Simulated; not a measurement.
## TiC (Fm-3m): energy less the reference against strain, fitted and tested on a withheld row

The database entry behind the starting cell differs from later determinations by our own check (0.1 to 0.3 % short, probably kX units), so it need not match the best structure at ambient conditions.

System: TiC (Fm-3m), 1 C and 1 Ti in the cell. From the study “TiC (Fm-3m) under biaxial strain in the (111) plane”.

Method: DFT PBEsol, scalar-relativistic, plane waves, PAW; PAW set soft_1. Settings shared by all rows: cutoff 420 eV, 16×16×16 k-mesh. The PAW files were made for PBE; the program adapts parts of them to the functional of the run, but their partial waves stay those of PBE, an approximation that was not tested in this session. Only the zone centre was solved, so an instability at another wavevector cannot show here.

Stress is positive in compression; energies are extrapolated to zero smearing, and E0 is that at rest; the edges not held and the atoms are relaxed in each cell; all runs use 16×16×16 k points and Methfessel-Paxton smearing of 0.2 eV.

Results; the value marked ? is withheld:

```csv
strain (%),energy less the reference (meV/atom)
-4,?
-3,32.74
-2,14.15
-1,3.44
0,0.00
1,3.28
2,12.88
3,28.52
4,49.99
```

**Question.** What energy less the reference should the row at strain = -4 % hold? Fit a suitable law to the other rows.

**Law.** Counted from rest, the energy starts with the square of the strain, and a cubic term holds the first anharmonic part. In symbols, E = c2 x² + c3 x³, x in %, with energy less the reference in meV/atom.

**Fit.** Least squares on 7 rows gives c2 = 3.4092 and c3 = -0.073168.

```csv
strain (%),computed,fit,computed − fit
-3,32.74,32.658,0.082
-2,14.15,14.222,-0.072
-1,3.44,3.482,-0.042
1,3.28,3.336,-0.056
2,12.88,13.051,-0.171
3,28.52,28.707,-0.187
4,49.99,49.864,0.126
```

The cubic term is negative, so stretching costs less than compression of the same size.

**Prediction.** At strain = -4 % the law predicts 59.230 meV/atom. The computed value is 59.74 meV/atom, 0.510 above the prediction. The row lies beyond the fitted rows, so this is an extrapolation. The miss is 4.3 times the rms residual of the fit, 0.118.

Wall times in the study that this comes from, which may hold more runs than are used here (PBEsol, TiC, 2 atoms, k-mesh 16×16×16, cutoff 420 eV), all on 4 threads of AMD EPYC 9R45 (Zen 5), shared host:

| run | runs | wall time |
| --- | --- | --- |
| cell relaxation | 10 | 1.1 to 3.7 s each |
| DFPT phonons | 9 | 2.6 to 7.4 s each |

[Logs are printed without paths, hosts, clocks, repeated set-up lines and the standing remarks that a program may print on its own settings, such as how far it seeks lower states.]

[Hosts, paths, dates, database ids (printed as entryN), source tags and the programs' standing remarks are cut or masked in the printed files.]
